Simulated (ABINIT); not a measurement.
# RbBr (Pm-3m): a self-consistent loop beyond G0W0, cycle by cycle

Aim: iterate the self-energy on RbBr (Pm-3m) and follow the gap from cycle to cycle.

Calculated with ABINIT 10.8.3; LDA and many-body steps on it, plane waves.

## (1) The structure

Symmetry: Pm-3m, No. 221, cubic system. The conventional cell has a = 4.126 Å, b = 4.126 Å, c = 4.126 Å, α = 90.00°, β = 90.00°, γ = 90.00°. Nearest to Rb lie 8 Br at 3.57 Å. Nearest to Br lie 8 Rb at 3.57 Å. Farther neighbours and most contacts between anions are not listed.

The cell and positions are those that the Materials Project relaxed with its own functionals (PBE, PBE+U or r2SCAN), kept fixed. This is not the form that RbBr usually takes at ambient conditions.

## (2) Empty states on the mesh, 4×4×4 mesh, 62 bands

This step: ABINIT 10.8.3; DFT, LDA, plane waves, norm-conserving pseudopotentials.

The sums over transitions need many empty states on a uniform mesh; this step solves for them.

run.abi reads:

```
acell 3*1.0 Angstrom
rprim 
  4.126077300000 0.000000000000 0.000000000000
  0.000000000000 4.126077300000 0.000000000000
  0.000000000000 0.000000000000 4.126077300000
ntypat 2
znucl 37 35
natom 2
typat 1 2
xred 
  0.000000000000 0.000000000000 0.000000000000
  0.500000000000 0.500000000000 0.500000000000
pp_dirpath "pseudos"
pseudos "Rb.upf, Br.upf"
ecut 18
ngkpt 4 4 4
nshiftk 1
shiftk 0 0 0
kptopt 1
chksymbreak 0
irdden 1
istwfk *1
nband 62
prtvol 0
optdriver 6
gwr_task "HDIAGO"
paral_kgb 0
occopt 1
indata_prefix "in"
outdata_prefix "out"
tmpdata_prefix "tmp"
```

Run with:

```
$ OMP_NUM_THREADS=1 mpirun -n 4 abinit run.abi > log
```

The log of the run:

```text
.Version 10.8.3 of ABINIT. v10.8.2 released Aug 2026.

 Symmetries : space group Pm -3 m (#221); Bravais cP (primitive cubic)
[... echo of the input left out ...]
== DATASET  1 ==================================================================
-   mpi_nproc: 4, omp_nthreads: 1 (-1 if OMP is not activated)

--- !DatasetInfo
iteration_state: {dtset: 1, }
dimensions: {natom: 2, nkpt: 10, mband: 62, nsppol: 1, nspinor: 1, nspden: 1, mpw: 1750, }
cutoff_energies: {ecut:  18.0, pawecutdg:  -1.0, }
[...]
Indirect band gap semiconductor
 Fundamental gap:     3.673 (eV)
   VBM:    -0.062 (eV) at k: [ 5.0000E-01,  5.0000E-01,  0.0000E+00]
   CBM:     3.611 (eV) at k: [ 0.0000E+00,  0.0000E+00,  0.0000E+00]
 Direct gap:         3.832 (eV) at k: [ 0.0000E+00,  0.0000E+00,  0.0000E+00]

== END DATASET(S) ==============================================================
================================================================================

 -outvars: echo values of variables after computation  --------
           etotal      0.0000000000E+00
            nband          62
             nkpt          10
          spgroup         221
 [... the other variables as echoed above ...]

 Calculation completed.
```

It took 16 s on 4 MPI ranks of Arm Neoverse V1, shared host; peak memory 0.88 GiB; 65 s of CPU time.

This step gave:

```
gap                                                           : 3.673 eV
k of the valence top                                          : 0.5, 0.5, 0
k of the conduction bottom                                    : 0, 0, 0
least direct gap                                              : 3.832 eV
k points computed                                             : 10
lowest point of the top converged band, above the valence top : 37.20 eV
```

On this mesh the gap is 3.673 eV.

The density comes from a self-consistent run that is not shown.

## (3) Screening, 4×4×4 mesh, 54 bands, screening to 106.1 eV

The RPA dielectric matrix is built and inverted for each q.

This step: RPA screening on LDA, plane waves, norm-conserving pseudopotentials.

Changes to run.abi since step 2:

```diff
@@ -20,10 +20,11 @@
 chksymbreak 0
-irdden 1
 istwfk *1
-nband 62
-prtvol 0
-optdriver 6
-gwr_task "HDIAGO"
-paral_kgb 0
 occopt 1
+irdwfk 1
+optdriver 3
+nband 54
+ecuteps 3.9
+inclvkb 2
+awtr 1
+symchi 1
 indata_prefix "in"
```

The log of the run:

```text
.Version 10.8.3 of ABINIT. v10.8.2 released Aug 2026.

 Symmetries : space group Pm -3 m (#221); Bravais cP (primitive cubic)
[... echo of the input left out ...]
== DATASET  1 ==================================================================
-   mpi_nproc: 4, omp_nthreads: 1 (-1 if OMP is not activated)

--- !DatasetInfo
iteration_state: {dtset: 1, }
dimensions: {natom: 2, nkpt: 10, mband: 54, nsppol: 1, nspinor: 1, nspden: 1, mpw: 1750, }
cutoff_energies: {ecut:  18.0, pawecutdg:  -1.0, }
electrons: {nelect:   1.60000000E+01, charge:   0.00000000E+00, occopt:   1.00000000E+00, tsmear:   1.00000000E-02, }

 SCREENING: Calculation of the susceptibility and dielectric matrices

 Based on a program developped by R.W. Godby, V. Olevano, G. Onida, and L. Reining.
 Incorporated in ABINIT by V. Olevano, G.-M. Rignanese, and M. Torrent.
.Using double precision arithmetic ; gwpc =  8

[... cell and pseudopotentials left out ...]
--------------------------------------------------------------------------------

 ==== K-mesh for the wavefunctions ====
 Number of points in the irreducible wedge :    10
[... list of points left out ...]
 Together with 48 symmetry operations and time-reversal symmetry
 yields    64 points in the full Brillouin Zone.

 ==== Q-mesh for the screening function ====
 Number of points in the irreducible wedge :    10
[... list of points left out ...]
 Together with 48 symmetry operations and time-reversal symmetry
 yields    64 points in the full Brillouin Zone.

 setmesh: FFT mesh size selected  =    24x   24x   24
          total number of points  =        13824

 vcoul_init : cutoff-mode = AUXILIARY_FUNCTION
 q-points for optical limit:   1
     1)      0.000010    0.000020    0.000030

- screening: taking advantage of time-reversal symmetry
- Maximum band index for partially occupied states nbvw = 8
- Remaining bands to be divided among processors   nbcw = 46
- Number of bands treated by each node ~11

 Number of electrons calculated from density =   16.0000; Expected =   16.0000
 average of density, n =  0.033753
 r_s =    1.9196
 omega_plasma =   17.7219 [eV]

 calculating chi0 at frequencies [eV] :
  1    0.000000E+00    0.000000E+00
  2    0.000000E+00    1.772194E+01

--------------------------------------------------------------------------------
  q-point number  1        q = ( 0.000000, 0.000000, 0.000000) [r.l.u.]
--------------------------------------------------------------------------------
[... chi0 elements left out ...]
 For q-point:  0.000010 0.000020 0.000030
  dielectric constant =   2.8686
  dielectric constant without local fields =   3.4032

  Average fulfillment of the sum rule on Im[epsilon] for q-point    1 :     68.51  [%]
[... wings left out ...]
  q-point number  2        q = ( 0.250000, 0.000000, 0.000000) [r.l.u.]
--------------------------------------------------------------------------------
[... chi0 elements left out ...]
  Average fulfillment of the sum rule on Im[epsilon] for q-point    2 :     86.91  [%]

 [... 8 further q-points ...]
```

Elapsed: 11 s, on 4 MPI ranks; peak memory 0.47 GiB.

Numbers from this step:

```
ε∞ with local fields, on this mesh, along the program's q direction : 2.869
the same without local fields                                       : 3.403
plasma frequency                                                    : 17.72 eV
plane waves in the screening matrix                                 : 179
```

Local fields lower ε∞ by 16 %. On a Γ-centred mesh this coarse the value itself is usually too large, while a short band sum pulls it down.

## (4) G0W0

The self-energy is evaluated for the states that the input lists, and the levels follow from it, in one-shot runs by the linearised quasiparticle equation.

This step: G0W0 on LDA, plane waves, norm-conserving pseudopotentials.

Changes to run.abi since step 3:

```diff
@@ -23,8 +23,17 @@
 irdwfk 1
-optdriver 3
+optdriver 4
 nband 54
+gwcalctyp 0
+ecutsigx 18
+symsigma 1
+nkptgw 2
+kptgw 
+  0.5000000000 0.5000000000 0.0000000000
+  0.0000000000 0.0000000000 0.0000000000
+bdgw 
+  6 10
+  6 11
 ecuteps 3.9
-inclvkb 2
-awtr 1
-symchi 1
+irdscr 1
+ppmodel 1
 indata_prefix "in"
```

The log of the run:

```text
.Version 10.8.3 of ABINIT. v10.8.2 released Aug 2026.

 Symmetries : space group Pm -3 m (#221); Bravais cP (primitive cubic)
[... echo of the input left out ...]
== DATASET  1 ==================================================================
-   mpi_nproc: 4, omp_nthreads: 1 (-1 if OMP is not activated)

--- !DatasetInfo
iteration_state: {dtset: 1, }
dimensions: {natom: 2, nkpt: 10, mband: 54, nsppol: 1, nspinor: 1, nspden: 1, mpw: 1750, }
cutoff_energies: {ecut:  18.0, pawecutdg:  -1.0, }
electrons: {nelect:   1.60000000E+01, charge:   0.00000000E+00, occopt:   1.00000000E+00, tsmear:   1.00000000E-02, }

 SIGMA: Calculation of the GW corrections

 Based on a program developped by R.W. Godby, V. Olevano, G. Onida, and L. Reining.
 Incorporated in ABINIT by V. Olevano, G.-M. Rignanese, and M. Torrent.
.Using double precision arithmetic ; gwpc =  8

[... cell and pseudopotentials left out ...]
--------------------------------------------------------------------------------

 ==== K-mesh for the wavefunctions ====
 Number of points in the irreducible wedge :    10
[... list of points left out ...]
 Together with 48 symmetry operations and time-reversal symmetry
 yields    64 points in the full Brillouin Zone.

 ==== Q-mesh for screening function ====
 Number of points in the irreducible wedge :    10
[... list of points left out ...]
 Together with 48 symmetry operations and time-reversal symmetry
 yields    64 points in the full Brillouin Zone.

 vcoul_init : cutoff-mode = AUXILIARY_FUNCTION
 q-points for optical limit:   1
     1)      0.000010    0.000020    0.000030
 setmesh: FFT mesh size selected  =    30x   30x   30
          total number of points  =        27000

 Number of electrons calculated from density =   16.0000; Expected =   16.0000
 average of density, n =  0.033753
 r_s =    1.9196
 omega_plasma =   17.7219 [eV]

 === KS Band Gaps ===
  >>>> For spin  1
   Minimum direct gap =   3.8318 [eV], located at k-point      :   0.0000  0.0000  0.0000
   Fundamental gap    =   3.6730 [eV], Top of valence bands at :   0.5000  0.5000  0.0000
                                       Bottom of conduction at :   0.0000  0.0000  0.0000
 SIGMA fundamental parameters:
 PLASMON POLE MODEL  1
 number of plane-waves for SigmaX                 1743
 number of plane-waves for SigmaC and W            179
 number of plane-waves for wavefunctions          1743
 number of bands                                    54
 number of independent spin polarizations            1
 number of spinorial components                      1
 number of k-points in IBZ                          10
 number of q-points in IBZ                          10
 number of symmetry operations                      48
 number of k-points in BZ                           64
 number of q-points in BZ                           64
 number of frequencies for dSigma/dE                 9
 frequency step for dSigma/dE [eV]                0.25
 number of omega for Sigma on real axis              0
 max omega for Sigma on real axis  [eV]           0.00
 zcut for avoiding poles [eV]                     0.10

 EPSILON^-1 parameters (SCR file):
 dimension of the eps^-1 matrix on file            179
 dimension of the eps^-1 matrix used               179
 number of plane-waves for wavefunctions          1743
 number of bands                                    54
 number of q-points in IBZ                          10
 number of frequencies                               2
 number of real frequencies                          1
 number of imag frequencies                          1

 matrix elements of self-energy operator (all in [eV])

 Perturbative Calculation

--- !SelfEnergy_ee
iteration_state: {dtset: 1, }
kpoint     : [   0.500,    0.500,    0.000, ]
spin       : 1
KS_gap     :    4.993
QP_gap     :    7.556
Delta_QP_KS:    2.562
data: !SigmaeeData |
     Band     E0 <VxcDFT>   SigX SigC(E0)      Z dSigC/dE  Sig(E)    E-E0       E
        6  -1.140 -12.018 -16.113   2.387   0.804  -0.244 -13.391  -1.373  -2.513
        7  -1.140 -12.018 -16.113   2.387   0.804  -0.244 -13.391  -1.373  -2.513
        8  -0.062 -12.756 -16.559   2.275   0.808  -0.238 -13.990  -1.234  -1.296
        9   4.931  -7.756  -3.282  -2.925   0.857  -0.167  -6.427   1.328   6.260
       10   5.895  -8.394  -3.752  -2.906   0.855  -0.170  -6.909   1.484   7.379

--- !SelfEnergy_ee
iteration_state: {dtset: 1, }
kpoint     : [   0.000,    0.000,    0.000, ]
spin       : 1
KS_gap     :    3.832
QP_gap     :    6.294
Delta_QP_KS:    2.462
data: !SigmaeeData |
     Band     E0 <VxcDFT>   SigX SigC(E0)      Z dSigC/dE  Sig(E)    E-E0       E
        6  -0.221 -12.661 -16.491   2.280   0.808  -0.238 -13.913  -1.251  -1.472
        7  -0.221 -12.661 -16.491   2.280   0.808  -0.238 -13.913  -1.251  -1.472
        8  -0.221 -12.661 -16.491   2.280   0.808  -0.238 -13.913  -1.251  -1.472
        9   3.611  -7.954  -3.630  -2.911   0.857  -0.167  -6.744   1.211   4.822
       10   5.256  -7.801  -3.306  -2.872   0.857  -0.167  -6.410   1.390   6.646
       11   5.256  -7.801  -3.306  -2.872   0.857  -0.167  -6.410   1.390   6.646

== END DATASET(S) ==============================================================
================================================================================

 -outvars: echo values of variables after computation  --------
           etotal      0.0000000000E+00
            nband          54
             nkpt          10
          spgroup         221
 [... the other variables as echoed above ...]

 Calculation completed.
```

It took 6 s on 4 MPI ranks; peak memory 0.44 GiB.

Numbers from this step:

```yaml
g0w0_gap_on_the_points_computed: 6.118 eV
starting_gap_on_the_mesh: 3.673 eV
k_of_the_valence_top: 0.5, 0.5, 0
k_of_the_conduction_bottom: 0, 0, 0
z_at_the_valence_top: 0.808
z_at_the_conduction_bottom: 0.857
least_direct_g0w0_gap_on_the_computed_points: 6.294 eV
```

The gap on the mesh goes from 3.67 eV to 6.12 eV, a correction of +2.44 eV.

## (5) evGW0, cycle 1

This step: evGW0 on LDA, plane waves, norm-conserving pseudopotentials.

Changes to run.abi since step 4:

```diff
@@ -25,12 +25,28 @@
 nband 54
-gwcalctyp 0
+gwcalctyp 10
 ecutsigx 18
 symsigma 1
-nkptgw 2
+nkptgw 10
 kptgw 
+  0.0000000000 0.0000000000 0.0000000000
+  0.2500000000 0.0000000000 0.0000000000
+  0.5000000000 0.0000000000 0.0000000000
+  0.2500000000 0.2500000000 0.0000000000
+  0.5000000000 0.2500000000 0.0000000000
   0.5000000000 0.5000000000 0.0000000000
-  0.0000000000 0.0000000000 0.0000000000
+  0.2500000000 0.2500000000 0.2500000000
+  0.5000000000 0.2500000000 0.2500000000
+  0.5000000000 0.5000000000 0.2500000000
+  0.5000000000 0.5000000000 0.5000000000
 bdgw 
-  6 10
-  6 11
+  1 14
+  1 14
+  1 14
+  1 14
+  1 14
+  1 14
+  1 14
+  1 14
+  1 14
+  1 14
 ecuteps 3.9
```

The log of the run:

```text
.Version 10.8.3 of ABINIT. v10.8.2 released Aug 2026.

 Symmetries : space group Pm -3 m (#221); Bravais cP (primitive cubic)
[... echo of the input left out ...]
== DATASET  1 ==================================================================
-   mpi_nproc: 4, omp_nthreads: 1 (-1 if OMP is not activated)

--- !DatasetInfo
iteration_state: {dtset: 1, }
dimensions: {natom: 2, nkpt: 10, mband: 54, nsppol: 1, nspinor: 1, nspden: 1, mpw: 1750, }
cutoff_energies: {ecut:  18.0, pawecutdg:  -1.0, }
electrons: {nelect:   1.60000000E+01, charge:   0.00000000E+00, occopt:   1.00000000E+00, tsmear:   1.00000000E-02, }

 SIGMA: Calculation of the GW corrections

 Based on a program developped by R.W. Godby, V. Olevano, G. Onida, and L. Reining.
 Incorporated in ABINIT by V. Olevano, G.-M. Rignanese, and M. Torrent.
.Using double precision arithmetic ; gwpc =  8

[... cell and pseudopotentials left out ...]
--------------------------------------------------------------------------------

 ==== K-mesh for the wavefunctions ====
 Number of points in the irreducible wedge :    10
[... list of points left out ...]
 Together with 48 symmetry operations and time-reversal symmetry
 yields    64 points in the full Brillouin Zone.

 ==== Q-mesh for screening function ====
 Number of points in the irreducible wedge :    10
[... list of points left out ...]
 Together with 48 symmetry operations and time-reversal symmetry
 yields    64 points in the full Brillouin Zone.

 vcoul_init : cutoff-mode = AUXILIARY_FUNCTION
 q-points for optical limit:   1
     1)      0.000010    0.000020    0.000030
 setmesh: FFT mesh size selected  =    30x   30x   30
          total number of points  =        27000

 Number of electrons calculated from density =   16.0000; Expected =   16.0000
[...]
QP_gap     :    9.604
Delta_QP_KS:    2.677
data: !SigmaeeData |
     Band     E_DFT   <VxcDFT>   E(N-1)  <Hhartree>   SigX  SigC[E(N-1)]    Z     dSigC/dE  Sig[E(N)]  DeltaE  E(N)_pert E(N)_diago
[...]
--- !SelfEnergy_ee
iteration_state: {dtset: 1, }
kpoint     : [   0.500,    0.500,    0.500, ]
spin       : 1
KS_gap     :    9.332
QP_gap     :   12.065
Delta_QP_KS:    2.734
data: !SigmaeeData |
     Band     E_DFT   <VxcDFT>   E(N-1)  <Hhartree>   SigX  SigC[E(N-1)]    Z     dSigC/dE  Sig[E(N)]  DeltaE  E(N)_pert E(N)_diago
[...]
13     9.112   -10.667     9.112    19.779    -5.232    -3.116     0.835    -0.198    -8.731     1.936    11.048    11.431
       14     9.112   -10.667     9.112    19.779    -5.232    -3.116     0.835    -0.198    -8.731     1.936    11.048    11.431

 New Fermi energy :        6.311598E-02 Ha ,    1.717473E+00 eV
 New Exchange energy :    -5.873477E+00 Ha ,   -1.598255E+02 eV

 === QP Band Gaps ===
  >>>> For spin  1
   Minimum direct gap =   6.7940 [eV], located at k-point      :   0.0000  0.0000  0.0000
   Fundamental gap    =   6.6134 [eV], Top of valence bands at :   0.5000  0.5000  0.0000
                                       Bottom of conduction at :   0.0000  0.0000  0.0000

 writing QP data on file : out_QPS

 Convergence of QP corrections
 >>>>> For spin  1 <<<<<
.  kptgw no:  1; Maximum DeltaE = (  -2.338  -0.005) for band index:  5
.  kptgw no:  2; Maximum DeltaE = (  -2.330  -0.003) for band index:  5
.  kptgw no:  3; Maximum DeltaE = (  -2.306  -0.006) for band index:  5
[...]
.  kptgw no:  9; Maximum DeltaE = (  -2.343  -0.006) for band index:  4
.  kptgw no: 10; Maximum DeltaE = (  -2.321  -0.000) for band index:  5

== END DATASET(S) ==============================================================
================================================================================

 -outvars: echo values of variables after computation  --------
           etotal      0.0000000000E+00
            nband          54
             nkpt          10
          spgroup         221
 [... the other variables as echoed above ...]

 Calculation completed.
```

The job ended after 73 s (4 MPI ranks; peak memory 0.67 GiB).

This step gave:

- quasiparticle gap on the mesh: 6.613 eV
- gap of the density functional on the mesh: 3.673 eV
- k of the valence top: 0.5, 0.5, 0
- k of the conduction bottom: 0, 0, 0
- Z at the valence top: 0.808
- Z at the conduction bottom: 0.857
- least direct quasiparticle gap on the computed points: 6.794 eV

Against G0W0 in ABINIT (4×4×4 mesh, 54 bands, screening to 106.1 eV, Godby-Needs plasmon pole), the gap moves by +0.495 eV. This first cycle still uses the starting levels; it takes the full correction, at all points of the mesh, and its linearised value is 6.118 eV.

## (6) evGW0, cycle 2

The corrected levels of the last cycle go back in.

Changes to run.abi since step 5:

```diff
@@ -54,2 +54,3 @@
 ppmodel 1
+irdqps 1
 indata_prefix "in"
```

The log of the run:

```text
.Version 10.8.3 of ABINIT. v10.8.2 released Aug 2026.

 Symmetries : space group Pm -3 m (#221); Bravais cP (primitive cubic)
[... echo of the input left out ...]
== DATASET  1 ==================================================================
-   mpi_nproc: 4, omp_nthreads: 1 (-1 if OMP is not activated)

--- !DatasetInfo
iteration_state: {dtset: 1, }
dimensions: {natom: 2, nkpt: 10, mband: 54, nsppol: 1, nspinor: 1, nspden: 1, mpw: 1750, }
cutoff_energies: {ecut:  18.0, pawecutdg:  -1.0, }
[...]
.  kptgw no:  3; Maximum DeltaE = (  -1.650  -0.347) for band index:  1
[...]
.  kptgw no:  9; Maximum DeltaE = (  -1.677  -0.284) for band index:  1
.  kptgw no: 10; Maximum DeltaE = (  -1.742  -0.288) for band index:  1

== END DATASET(S) ==============================================================
================================================================================

 -outvars: echo values of variables after computation  --------
           etotal      0.0000000000E+00
            nband          54
             nkpt          10
          spgroup         221
 [... the other variables as echoed above ...]

 Calculation completed.
```

Wall time 73 s (4 MPI ranks); peak memory 0.67 GiB; 4.8 min of CPU time.

Numbers from this step:

- quasiparticle gap on the mesh: 6.483 eV
- gap of the density functional on the mesh: 3.673 eV
- k of the valence top: 0.5, 0.5, 0
- k of the conduction bottom: 0, 0, 0
- least direct quasiparticle gap on the computed points: 6.661 eV

Against the cycle before, the gap moves by −0.130 eV.

(Continued in part 2 of 3.)

[Paths, hosts, dates, memory and timing lines, banners, echoed tables and standing remarks are left out of the program output.]

[Logs are printed without paths, hosts, clocks, repeated set-up lines and the standing remarks that a program may print on its own settings, such as how far it seeks lower states.]

[Runs of the session that timed out or met a known fault of the program may be left out.]

[Hosts, paths, dates, database ids (printed as entryN), source tags and the programs' standing remarks are cut or masked in the printed files.]

[G0W0 gaps are taken among the corrected bands and points alone; a level outside them can change the order at an edge.]

[Where the unnamed code stands beside ABINIT at settings called matched, ABINIT's density can come from a denser mesh and the files from another edition; pairs whose starting gaps differed by over 0.03 eV were left out, so agreement reads better than it is.]
